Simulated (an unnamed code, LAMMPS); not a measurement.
# Settings and their price: glassy 63P2O5-33Na2O-4TiO2 (mol %) (149 atoms)

Density of this cell: 2.55 g/cm³. The cell holds 149 atoms: 34 P, 18 Na, 1 Ti and 96 O. Cell: a = 12.567 Å, b = 12.567 Å, c = 12.567 Å, α = 90.0°, β = 90.0°, γ = 90.0°. 149 atoms (34 P, 18 Na, 1 Ti, 96 O) placed at random at 2.49 g/cm³, melted at 4000 K for 10 ps at fixed volume with the Morse and Coulomb pair potential with partial charges (Pedone, Malavasi, Menziani, Cormack and Segre, J. Phys. Chem. B 110, 11780 (2006)). Quenched from 4000 K to 300 K at 10 K/ps and fixed volume, held 10 ps at zero pressure, then minimised at fixed cell.

Geometry: as in the input.

Reference run: Kohn-Sham DFT, PBE, PAW (set soft_2), plane waves (unnamed code), cutoff 420 eV, Γ point, gaussian smearing of 0.05 eV.

```
r.m.s. force component                           : 1.295 eV/Å
pressure                                         : 3.151 GPa
gap (highest filled to lowest empty level) : 0.4547 eV
SCF cycles                                       : 11
time                                             : 11 s on 8 threads of AMD EPYC 9R45, shared host
```

Q: Estimate how much each variant changes the results, and its time and memory.
- own harder PAW set (930 eV)
- support functions low
- k-mesh 2×2×2
- functional BLYP
- cutoff 300 eV
- cutoff 250 eV
- basis.ecutrho_ratio = 12, scf.eigensolver.kind = "davidson", scf.occupations.method = "methfessel_paxton" and scf.occupations.width = 0.2

Each row is set against the plane-wave reference (Kohn-Sham DFT, PBE, PAW (set soft_2), plane waves; r.m.s. force component 1.29 eV/Å). Energies are set beside the reference only for runs with its functional, potentials and electron count. The program adds a Pulay correction for the finite basis to its stress, so pressure follows the cutoff otherwise than in a code without one. Times are for 8 threads of AMD EPYC 9R45, shared host. The reference's time includes ELF and grids, which some other runs skip.

```tsv
run	Δ force, r.m.s. (meV/Å)	share of r.m.s. force (%)	Δ energy (meV/atom)	Δ pressure (GPa)	Δ gap (eV)	cycles	time	host memory (GiB)
reference	-	-	-	-	-	11	11 s	3.4
own harder PAW set (930 eV)	7.59	0.586	-	-0.0161	-3.0e-4	19	39 s	10
support functions low	0.994	0.0768	-5.38	0.0205	-5.0e-4	12	45 s	4.8
k-mesh 2×2×2	1.50	0.116	-0.275	0.0046	-0.0011	11	1.8 min	12
functional BLYP	40.3	3.11	-	1.34	-0.0144	12	12 s	3.4
cutoff 300 eV	54.5	4.21	299	0.532	-0.0177	12	7.5 s	2.2
cutoff 250 eV	283	21.9	1320	3.57	-0.036	14	7.1 s	1.9
basis.ecutrho_ratio = 12, scf.eigensolver.kind = "davidson", scf.occupations.method = "methfessel_paxton" and scf.occupations.width = 0.2	17.9	1.38	0.189	-0.0131	-0.107	15	22 s	6.7
```

Among the changes of functional, dispersion, potentials or spin set against this reference, functional BLYP moves the forces most, by 40 meV/Å r.m.s. (3.1 %). Among numerical settings the force difference runs from 0.99 meV/Å (support functions low) to 283 meV/Å (cutoff 250 eV). At 149 atoms the run with support functions low takes roughly 3.9 times the time of plane waves (whose run also made extra analyses, so the like-for-like ratio is larger), in 12 SCF cycles against 11. Differences between support functions and plane waves include what basis error the plane-wave run still has. The main run has no spin polarisation, so moments on Ti can't form in it, and no Hubbard term.

[Logs are printed without paths, hosts, clocks, repeated set-up lines and the standing remarks that a program may print on its own settings, such as how far it seeks lower states.]

[Hosts, paths, dates, database ids (printed as entryN), source tags and the programs' standing remarks are cut or masked in the printed files.]
